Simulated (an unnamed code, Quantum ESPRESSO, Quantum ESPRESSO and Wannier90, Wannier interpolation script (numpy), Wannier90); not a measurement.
## CrSe2: intrinsic Hall effects

Wanted: a Wannier model of CrSe2 with spin–orbit coupling, checked against the run, and its Hall response.

Calculated with Quantum ESPRESSO and Wannier90; PBE, plane waves, spinors with spin–orbit coupling; Wannier interpolation.

This is a report of a sequence of runs, with most program output left out.

**1. Set-up**

The structure is trigonal, space group P-3m1 (No. 164). Conventional cell: a = 3.528 Å, b = 3.528 Å, c = 5.773 Å, α = 90.00°, β = 90.00°, γ = 120.00°. Nearest to Cr lie 6 Se at 2.49 Å. Nearest to Se lie 3 Cr at 2.49 Å. Farther neighbours and most contacts between anions are not listed.

The cell is taken from the Materials Project. The cell comes from a database of computed structures and need not be a phase that has been made.

**2. SCF on spinors**

Anomalous and spin Hall currents need spin–orbit coupling here, so the states are spinors from the start. The run fixes the density and the energy scale for the windows of the Wannier step. With the coupling on, the direction of the moments lowers the symmetry and decides which components may be finite.

Starting order: parallel moments, majority spin along (0.00, 0.00, 1.00).

Contents of scf.in:

```
&control
  calculation = 'scf', prefix = 'w', outdir = './tmp', pseudo_dir = './pseudo'
/
&system
  ibrav = 0, nat = 3, ntyp = 2
  ecutwfc = 80
  occupations = 'smearing', smearing = 'fd', degauss = 0.003675
  nbnd = 59
  noncolin = .true., lspinorb = .true.
  starting_magnetization(1) = 0.321, angle1(1) = 0.0000, angle2(1) = 0.0000
/
&electrons
  conv_thr = 1e-09, mixing_beta = 0.4, mixing_mode = 'plain', electron_maxstep = 100
/
CELL_PARAMETERS angstrom
 3.52806580 0.00000000 0.00000000
 -1.76403290 3.05539461 0.00000000
 0.00000000 0.00000000 5.77302686
ATOMIC_SPECIES
 Cr 1.0 Cr.upf
 Se 1.0 Se.upf
ATOMIC_POSITIONS crystal
 Cr 0.00000000 0.00000000 0.00000000
 Se 0.66666667 0.33333333 0.75285101
 Se 0.33333333 0.66666667 0.24714899
K_POINTS automatic
 7 7 4 0 0 0
```

The run is started by

```bash
> OMP_NUM_THREADS=1 mpirun -n 4 pw.x -nk 4 -in scf.in > scf.out
```

Run time: 82 s. Hardware: 4 MPI ranks of Arm Neoverse V2, shared host; 5.5 min of CPU time.

Read from the output:

```
Fermi energy           : 10.09 eV
magnetization          : 0, 0, 2.2 μB
absolute magnetization : 3.26 μB
```

Spin moment in the sphere by atom:

```csv
atom,x (μB),y (μB),z (μB),size
Cr1,0.00,0.00,2.47,2.47
Se2,0.00,0.00,-0.19,0.19
Se3,0.00,0.00,-0.19,0.19
```

The run ends ferromagnetic, in the typed pattern.

**3. States along a path**

A path that lies mostly off the mesh serves as the test of the interpolation.

Contents of bands.in:

```
&control
  calculation = 'bands', prefix = 'w', outdir = './tmp', pseudo_dir = './pseudo', verbosity = 'low'
/
&system
  ibrav = 0, nat = 3, ntyp = 2
  ecutwfc = 80
  occupations = 'smearing', smearing = 'fd', degauss = 0.003675
  nbnd = 59
  noncolin = .true., lspinorb = .true.
  starting_magnetization(1) = 0.321, angle1(1) = 0.0000, angle2(1) = 0.0000
/
&electrons
  conv_thr = 1e-09, mixing_beta = 0.4, mixing_mode = 'plain', electron_maxstep = 100, diago_full_acc = .true.
/
CELL_PARAMETERS angstrom
 3.52806580 0.00000000 0.00000000
 -1.76403290 3.05539461 0.00000000
 0.00000000 0.00000000 5.77302686
ATOMIC_SPECIES
 Cr 1.0 Cr.upf
 Se 1.0 Se.upf
ATOMIC_POSITIONS crystal
 Cr 0.00000000 0.00000000 0.00000000
 Se 0.66666667 0.33333333 0.75285101
 Se 0.33333333 0.66666667 0.24714899
K_POINTS crystal_b
6
 0.00000000 0.00000000 0.00000000 10
 0.50000000 -0.00000000 0.00000000 10
 0.33333333 0.33333333 0.00000000 10
 0.00000000 0.00000000 0.00000000 10
 0.00000000 0.00000000 0.50000000 10
 0.50000000 -0.00000000 0.50000000 10
```

The run is started by

```bash
> OMP_NUM_THREADS=1 mpirun -n 4 pw.x -nk 4 -in bands.in > bands.out
```

The job ended after 1.7 min (4 MPI ranks; 6.8 min of CPU time).

**4. Non-self-consistent run**

This interface needs every point of a uniform mesh, without symmetry, and many empty states for the outer window.

Contents of nscf.in:

```
&control
  calculation = 'nscf', prefix = 'w', outdir = './tmp', pseudo_dir = './pseudo', verbosity = 'low'
/
&system
  ibrav = 0, nat = 3, ntyp = 2
  ecutwfc = 80
  occupations = 'smearing', smearing = 'fd', degauss = 0.003675
  nbnd = 72
  noncolin = .true., lspinorb = .true.
  starting_magnetization(1) = 0.321, angle1(1) = 0.0000, angle2(1) = 0.0000
  nosym = .true., noinv = .true.
/
&electrons
  conv_thr = 1e-09, mixing_beta = 0.4, mixing_mode = 'plain', electron_maxstep = 100, diago_full_acc = .true.
/
CELL_PARAMETERS angstrom
 3.52806580 0.00000000 0.00000000
 -1.76403290 3.05539461 0.00000000
 0.00000000 0.00000000 5.77302686
ATOMIC_SPECIES
 Cr 1.0 Cr.upf
 Se 1.0 Se.upf
ATOMIC_POSITIONS crystal
 Cr 0.00000000 0.00000000 0.00000000
 Se 0.66666667 0.33333333 0.75285101
 Se 0.33333333 0.66666667 0.24714899
K_POINTS crystal
75
 0.0000000000 0.0000000000 0.0000000000 0.01333333
 0.0000000000 0.0000000000 0.3333333333 0.01333333
 0.0000000000 0.0000000000 0.6666666667 0.01333333
 ... (the rest of the uniform mesh)
```

The run is started by

```bash
> OMP_NUM_THREADS=1 mpirun -n 4 pw.x -nk 4 -in nscf.in > nscf.out
```

Wall time 3.3 min (4 MPI ranks); 13 min of CPU time.

**5. The interface to Wannier90**

Overlaps between neighbouring points give spreads and the position operator; the spin matrices serve the spin current.

Contents of pw2wan.in:

```
&inputpp
  outdir = './tmp', prefix = 'w', seedname = 'w'
  write_mmn = .true., write_amn = .true., write_spn = .true., spn_formatted = .true., write_uHu = .true.
/
```

The run is started by

```bash
> OMP_NUM_THREADS=1 mpirun -n 4 pw2wannier90.x -in pw2wan.in > pw2wannier90.out
```

Run time: 71 s. Hardware: 4 MPI ranks; 4.7 min of CPU time.

**6. Wannier90**

Wannier90 first disentangles the subspace, then fixes the gauge.

Contents of w.win:

```
num_wann = 28
num_bands = 44
exclude_bands = 1-28
dis_win_max = 22.75
dis_froz_max = 13.09
dis_num_iter = 200
dis_conv_tol = 1e-7
dis_mix_ratio = 0.8
num_iter = 200
conv_tol = 1e-6
conv_window = 4
num_print_cycles = 50
guiding_centres = true
spinors = true
spn_formatted = true
write_u_matrices = true
begin projections
f=0.000000,0.000000,0.000000:s;d
f=0.666667,0.333333,0.752851:s;p
f=0.333333,0.666667,0.247149:s;p
end projections
begin unit_cell_cart
ang
 3.52806580 0.00000000 0.00000000
 -1.76403290 3.05539461 0.00000000
 0.00000000 0.00000000 5.77302686
end unit_cell_cart
begin atoms_frac
Cr 0.00000000 0.00000000 0.00000000
Se 0.66666667 0.33333333 0.75285101
Se 0.33333333 0.66666667 0.24714899
end atoms_frac
mp_grid = 5 5 3
begin kpoints
 0.0000000000 0.0000000000 0.0000000000
 0.0000000000 0.0000000000 0.3333333333
 0.0000000000 0.0000000000 0.6666666667
 ... (the rest of the uniform mesh)
end kpoints
```

The run is started by

```bash
> OMP_NUM_THREADS=1 mpirun -n 4 wannier90.x w > wannier90.out
```

This step gave:

```yaml
gauge_invariant_spread: 33.19 Å²
diagonal_spread: 0.01506 Å²
off_diagonal_spread: 5.849 Å²
total_spread: 39.06 Å²
```

**7. Check of the interpolation**

Before any sum the model is held against the path.

Contents of w.win:

```
(the same file with)
geninterp = true
```

The run is started by

```bash
> OMP_NUM_THREADS=1 postw90.x w > geninterp.out
```

Wannier model against the run's bands. The electronic bands at the labelled points (eV, zero at the Fermi level; # counts the bands kept):

```
  point    #10    #11    #12    #13    #14    #15   #16   #17
      Γ   0.31   0.42   0.74   0.91   0.97   1.01  1.48  1.48
halfway  -1.15  -0.77  -0.41  -0.31   0.04   0.25  1.39  2.28
      M  -1.90  -1.48  -1.34  -0.95  -0.69  -0.36  1.16  2.03
halfway  -2.19  -2.06  -1.96  -0.74  -0.48  -0.02  1.81  1.91
      K  -2.29  -2.24  -2.18  -0.88  -0.09  -0.03  1.49  1.51
halfway  -1.45  -1.00  -0.87  -0.40  -0.22   0.76  1.71  1.86
      Γ   0.31   0.42   0.74   0.91   0.97   1.01  1.48  1.48
halfway  -0.64   0.10   0.42   0.54   0.62   0.85  1.47  1.48
      A  -1.18  -0.12   0.20   0.42   0.52   0.75  1.47  1.47
halfway  -1.17  -1.01  -0.79  -0.65   0.33   0.41  1.40  1.64
      L  -1.19  -1.12  -0.83  -0.78  -0.69  -0.42  1.01  2.25
```

The same for DFT:

```csv
point,#10,#11,#12,#13,#14,#15,#16,#17
Γ,0.31,0.42,0.74,0.91,0.97,1.01,1.48,1.48
M,-1.91,-1.48,-1.36,-0.97,-0.69,-0.36,1.16,2.09
K,-2.24,-2.22,-2.12,-0.88,-0.08,-0.02,1.47,1.49
Γ,0.31,0.42,0.74,0.91,0.97,1.01,1.48,1.48
A,-1.17,-0.12,0.19,0.42,0.52,0.74,1.47,1.47
L,-1.16,-1.10,-0.83,-0.77,-0.69,-0.42,1.03,2.26
```

This step gave:

```yaml
miss_along_the_path_near_the_fermi_energy_r_m_s: 0.0153 eV
miss_along_the_path_near_the_fermi_energy_largest: 0.0997 eV
```

**8. Hall conductivity by postw90**

postw90 sums the same curvature point by point at zero temperature, here on a coarse mesh as a check of size and sign.

Contents of w.win:

```
(the same file with)
berry = true
berry_task = ahc
berry_kmesh = 25 25 15
berry_curv_adpt_kmesh = 5
berry_curv_adpt_kmesh_thresh = 200
fermi_energy_min = 9.0946
fermi_energy_max = 11.0946
fermi_energy_step = 0.1
```

The run is started by

```bash
> OMP_NUM_THREADS=1 mpirun -n 4 postw90.x w > ahc.out
```

T = 0 K, mesh [25, 25, 15]. Anomalous Hall conductivity against shift of the Fermi energy, zero at the Fermi energy typed for the model:

```csv
shift of the Fermi energy (eV),yz (S/cm),zx (S/cm),xy (S/cm)
-1.000,37.2,-16,1239
-0.900,42.3,-16.4,769
-0.800,5,11.8,293
-0.700,21.6,7.5,164
-0.600,11.1,9.4,498
-0.500,-11,9,307
-0.400,13.1,14,346
-0.300,-0.6,5.6,322
-0.200,1.9,2.5,338
-0.100,19.4,7.6,347
0.000,-2.6,-7.2,237
0.100,-6.3,-5.7,192
0.200,-10.7,-11.5,73.5
0.300,-10.6,-1.5,-2.8
0.400,-14.5,3.3,11.9
0.500,-9.6,-1.8,25.8
0.600,1.9,10.9,-241
0.700,-1.7,-0.8,-359
0.800,-2.3,-3.6,-380
0.900,-10.1,-9,-224
1.000,0,0,0.9
```

The scan is centred on the Fermi energy typed for the model. At zero temperature and on this coarse mesh it is a rough check: at zero shift it gives (-3, -7, 237) S/cm, and the dense sum at 300 K, made further on, gives (0, 0, 238).

**9. Orbital magnetisation by postw90**

The orbital magnetisation comes from the same model with one more set of matrix elements.

Contents of w.win:

```
(the same file with)
berry = true
berry_task = morb
berry_kmesh = 30 30 18
fermi_energy = 10.0946
```

The run is started by

```bash
> OMP_NUM_THREADS=1 mpirun -n 4 postw90.x w > morb.out
```

M_orb = (-0.0005, 0.0003, 0.0242) μB a cell, in postw90's sign (it counts the electron's negative charge, so orbital angular momentum parallel to the spin gives a negative number along the spin axis). The atom-centred orbital moment of the model is 0.025 μB; the modern theory also counts itinerant currents.

**10. Sums over the zone**

Now the model is summed over the zone. Several meshes show the convergence; the finer ones use the symmetry of the state to skip equivalent points.

A script takes Wannier90's subspace and gauge as they are, with no iterations of its own, and reads the exact spin matrices. Pairs of states closer than 0.02 eV are damped in the spin and orbital sums (the key broadening serves the optics alone). Meshes are rounded to multiples of the Wannier mesh, and the results are averaged over the point group, which imposes its zeros and equalities. Vectors are given as (σ_yz, σ_zx, σ_xy). The axis is that of the majority spin, which the programs print as a positive magnetization (up less down electrons); the magnetic moment of electrons points against their spin, so papers that count along it give the other sign.

Contents of berry.in:

```
seed = w
model = wannier90
reduce_mesh = true
fermi_energy = 10.09464
temperature = 300
threads = 4
electrons = 18
moments = -0.000 0.000 2.470  0.000 -0.000 -0.187  0.000 -0.000 -0.187
meshes = 30 30 18  65 65 39  100 100 60
outer_window = -4.17 22.75
frozen_window = -4.17 13.09
broadening = 0.2
plane = -0.0 -0.5 -0.5  0 1 0  0 0 1
plane_points = 61
node_window = 0.2
node_mesh = 14
```

The run is started by

```bash
> python berry.py berry.in
```

Elapsed: 41 s, on 4 threads; peak memory 0.31 GiB.

The model follows the run's bands within 1.5 eV of the Fermi energy to 15 meV r.m.s. and 100 meV at worst, inside the 50 and 400 meV that were set as limits.

On the meshes from coarse to fine the Hall conductivity along the spin axis at 300 K reads 235, 234 and 238 S/cm. The last step changes it by about 1 %, so at the Fermi energy the sum has settled for this model.

On the meshes from coarse to fine the spin Hall component z:xy at 300 K reads 206, 207 and 209 (hbar/e) S/cm. The last step changes it by under 1 %, so at the Fermi energy the sum has settled for this model.

T = 300 K, mesh [100, 100, 60]. The anomalous Hall conductivity, xy by shift of the Fermi energy, zero at the neutral filling:

```csv
shift of the Fermi energy (eV),"anomalous Hall conductivity, xy (S/cm)"
-1.50,-219
-1.35,54.2
-1.20,582
-1.05,1213
-0.95,1372
-0.80,400
-0.65,333
-0.50,328
-0.35,331
-0.20,380
-0.05,290
0.00,238
0.05,194
0.20,54
0.35,5.4
0.50,25.3
0.65,-325
0.80,-386
0.95,-83.8
1.05,-3.2
1.20,-2.4
1.35,-4.9
1.50,9.1
```

T = 300 K, mesh [100, 100, 60]. Table of anomalous Nernst conductivity, xy by shift of the Fermi energy, zero at the neutral filling:

| shift of the Fermi energy (eV) | anomalous Nernst conductivity, xy (A/(m K)) |
| --- | --- |
| -1.50 | -0.017 |
| -1.40 | -2.19 |
| -1.30 | -2.72 |
| -1.20 | -2.42 |
| -1.10 | -3.37 |
| -1.00 | -1.56 |
| -0.90 | 5.13 |
| -0.80 | 2.51 |
| -0.65 | -0.746 |
| -0.55 | 0.45 |
| -0.45 | 0.503 |
| -0.35 | -0.988 |
| -0.25 | -0.003 |
| -0.15 | 0.069 |
| -0.05 | 0.891 |
| 0.00 | 0.698 |
| 0.05 | 0.662 |
| 0.15 | 0.678 |
| 0.25 | 0.45 |
| 0.35 | -0.413 |
| 0.45 | 0.167 |
| 0.55 | 1.69 |
| 0.65 | 1.41 |
| 0.80 | -0.716 |
| 0.90 | -1.75 |
| 1.00 | -0.545 |
| 1.10 | -0.016 |
| 1.20 | 0.008 |
| 1.30 | 0.016 |
| 1.40 | 0.187 |
| 1.50 | -1.67 |

Bands and moments of 0 K. Anomalous Nernst conductivity, xy against T:

```
T (K)  anomalous Nernst conductivity, xy (A/(m K))
   50                                         0.11
  100                                        0.228
  150                                        0.321
  200                                        0.431
  300                                        0.698
  400                                        0.959
  500                                         1.18
```

T = 300 K, mesh [100, 100, 60]. Table of spin Hall conductivity, z:xy by shift of the Fermi energy, zero at the neutral filling:

shift of the Fermi energy (eV), spin Hall conductivity, z:xy ((hbar/e) S/cm) and a bar from the least value:
```
    -1.50        137 ########################
    -1.40        139 ########################
    -1.30        107 ######################
    -1.20        127 #######################
    -1.10        -38 ##############
    -1.00       -309 
    -0.90        -56 #############
    -0.80        243 #############################
    -0.65        257 ##############################
    -0.55        191 ##########################
    -0.45        173 ##########################
    -0.35        139 ########################
    -0.25        114 ######################
    -0.15         96 #####################
    -0.05        181 ##########################
     0.00        209 ###########################
     0.05        223 ############################
     0.15        225 ############################
     0.25        192 ###########################
     0.35        111 ######################
     0.45         35 ##################
     0.55         96 #####################
     0.65        200 ###########################
     0.80        223 ############################
     0.90        119 #######################
     1.00         12 #################
     1.10          1 ################
     1.20          0 ################
     1.30         -1 ################
     1.40          2 ################
     1.50         44 ###################
```

Sign(Ω) log10(1 + |Ω|/Å²), Ω along z of the filled states over k along [0.0, 1.0, 0.0] and k along [0.0, 0.0, 1.0].

Ten even steps from '0' (-1.78) to '9' (1.15), each cell a mean:
```
555577566776111111677665555555
555569666677211112677665544555
556668766677221112577665544555
566667766677221122577666544555
666666766677222333467665544556
666666666677236633367665544556
666666666676238857567655435566
666666565568278878777555435666
666666455256057754776555136666
666666446552157752786444056666
666666223473157751585340466666
666664043585157751374322666666
666650444687257751255644666666
666631555677457750652554666666
666534555777878872865565666666
665534556765758832676666666666
655445566763336632776666666666
655445566764323222776667666666
555445666775221122776667766665
555445566775211122776667866655
555445566776211112776666965555
555555566776111111677665775555
```
Columns: k along [0.0, 1.0, 0.0] from -0.5 to 0.5; rows upwards: k along [0.0, 0.0, 1.0] from -0.5 to 0.5.

Touching points found near the Fermi energy:

```csv
k1,k2,k3,lower band of the model,E - EF (eV),Chern number (0: line or unresolved)
-1.00e-4,-0.2073,0.0876,17,-0.067,-1
0.1153,-0.1051,0.1664,16,0.159,-1
-0.2073,0.2073,0.087,17,-0.067,-1
-0.114,0.1041,-0.1649,16,0.166,1
-0.2072,-2.00e-4,-0.0863,17,-0.065,1
-0.0864,0.006,-0.1943,16,0.143,1
0.0854,-0.0058,0.1937,16,0.15,-1
0.2072,2.00e-4,0.0863,17,-0.065,-1
0.2073,-0.2073,-0.087,17,-0.067,1
```

**11. Spin Hall conductivity by postw90**

postw90 gives one component by its own formula, as a check of size and sign.

Contents of w.win:

```
(the same file with)
berry = true
berry_task = shc
shc_method = qiao
berry_kmesh = 25 25 15
shc_alpha = 1
shc_beta = 2
shc_gamma = 3
kubo_adpt_smr = false
kubo_smr_fixed_en_width = 0.05
fermi_energy_min = 9.0946
fermi_energy_max = 11.0946
fermi_energy_step = 0.1
```

The run is started by

```bash
> OMP_NUM_THREADS=1 mpirun -n 4 postw90.x w > shc.out
```

T = 0 K, mesh [25, 25, 15]. The spin Hall conductivity, z:xy by shift of the Fermi energy, zero at the Fermi energy typed for the model:

```
shift of the Fermi energy (eV)  spin Hall conductivity, z:xy ((hbar/e) S/cm)
                        -1.000                                          -337
                        -0.900                                          -0.6
                        -0.800                                           208
                        -0.700                                           248
                        -0.600                                           177
                        -0.500                                           183
                        -0.400                                           157
                        -0.300                                          44.7
                        -0.200                                          89.5
                        -0.100                                          87.4
                         0.000                                           216
                         0.100                                           125
                         0.200                                           249
                         0.300                                           175
                         0.400                                          50.8
                         0.500                                           0.7
                         0.600                                           160
                         0.700                                           219
                         0.800                                           243
                         0.900                                           117
                         1.000                                           3.3
```

The scan is centred on the Fermi energy typed for the model. At zero temperature and on this coarse mesh it is a rough check: at zero shift it gives 216, and the dense sum at 300 K gave 209 for this component. The two also damp close pairs of states differently (0.05 and 0.02 eV), which matters where spin–orbit splittings are that small.

**12. Size in conductance quanta**

The volume an atom is 20.74 Å³, and its cube root, d = 2.75 Å, serves as a length scale. One conductance quantum over that length gives (e²/h)/d = 3.874×10⁻⁵ S / 2.75×10⁻⁸ cm = 1409 S/cm. The computed 238 S/cm is 0.17 of that. For a sample with a resistivity of 50 μΩ cm (σ = 2×10⁴ S/cm, a value assumed for the example) the Hall angle would be 238/20000 = 1.2 %.

**13. What came out**

- state: ferromagnetic
- anomalous Hall conductivity at 300 K (yz, zx, xy): 0, 0, 238 S/cm
- anomalous Nernst conductivity at 300 K (yz, zx, xy): 0, 0, 0.7 A/(m K)
- spin Hall conductivity z:xy (spin:current,field) at 300 K: 209 (hbar/e) S/cm
- Wannier functions: 28, miss along the path 15 meV r.m.s. near the Fermi energy

What this shows: At 300 K the intrinsic Hall conductivity along the spin axis is 238 S/cm. The spin Hall conductivity z:xy is 209 (hbar/e) S/cm. A shift of the Fermi energy by ±0.1 eV moves the largest component between 148 and 362 S/cm, so doping, disorder or another functional can change it much. The Nernst value follows the slope of the Hall curve: the Mott formula on that slope gives 0.71 A/(m K) against 0.7 from the full integral. The curvature is concentrated in small spots (up to 675 Å² on the map), which is why the sums need dense meshes. The search found 9 touching points with a Chern number within 0.2 eV of the Fermi energy; their charges sum to -1, so the list is not whole. In the results only the spin Hall component with the spin along the moments is given; where spin–orbit splittings are small, it also hangs on the damping of close pairs (0.02 eV here). Only the intrinsic part is computed; wherever there are carriers, scattering adds side-jump and skew parts of either sign. The typed magnetic state was kept; it was not shown to be the lowest, and a real sample may order otherwise. The cell comes from a database of computed structures and need not be a phase that has been made.

[Logs and program files are shortened in this print: banners, set-up blocks, solver, clock and traceback lines can be left out without a mark of their own.]

[Logs are printed without paths, hosts, clocks, repeated set-up lines and the standing remarks that a program may print on its own settings, such as how far it seeks lower states.]

[Hosts, paths, dates, database ids (printed as entryN), source tags and the programs' standing remarks are cut or masked in the printed files.]

[Where a cell is said to come from a database of computed structures, the database is the Materials Project.]

[Lattice constants of own cells that a recipe calls measured were typed without a cited source.]

[This study's Quantum ESPRESSO runs used version 7.5.]
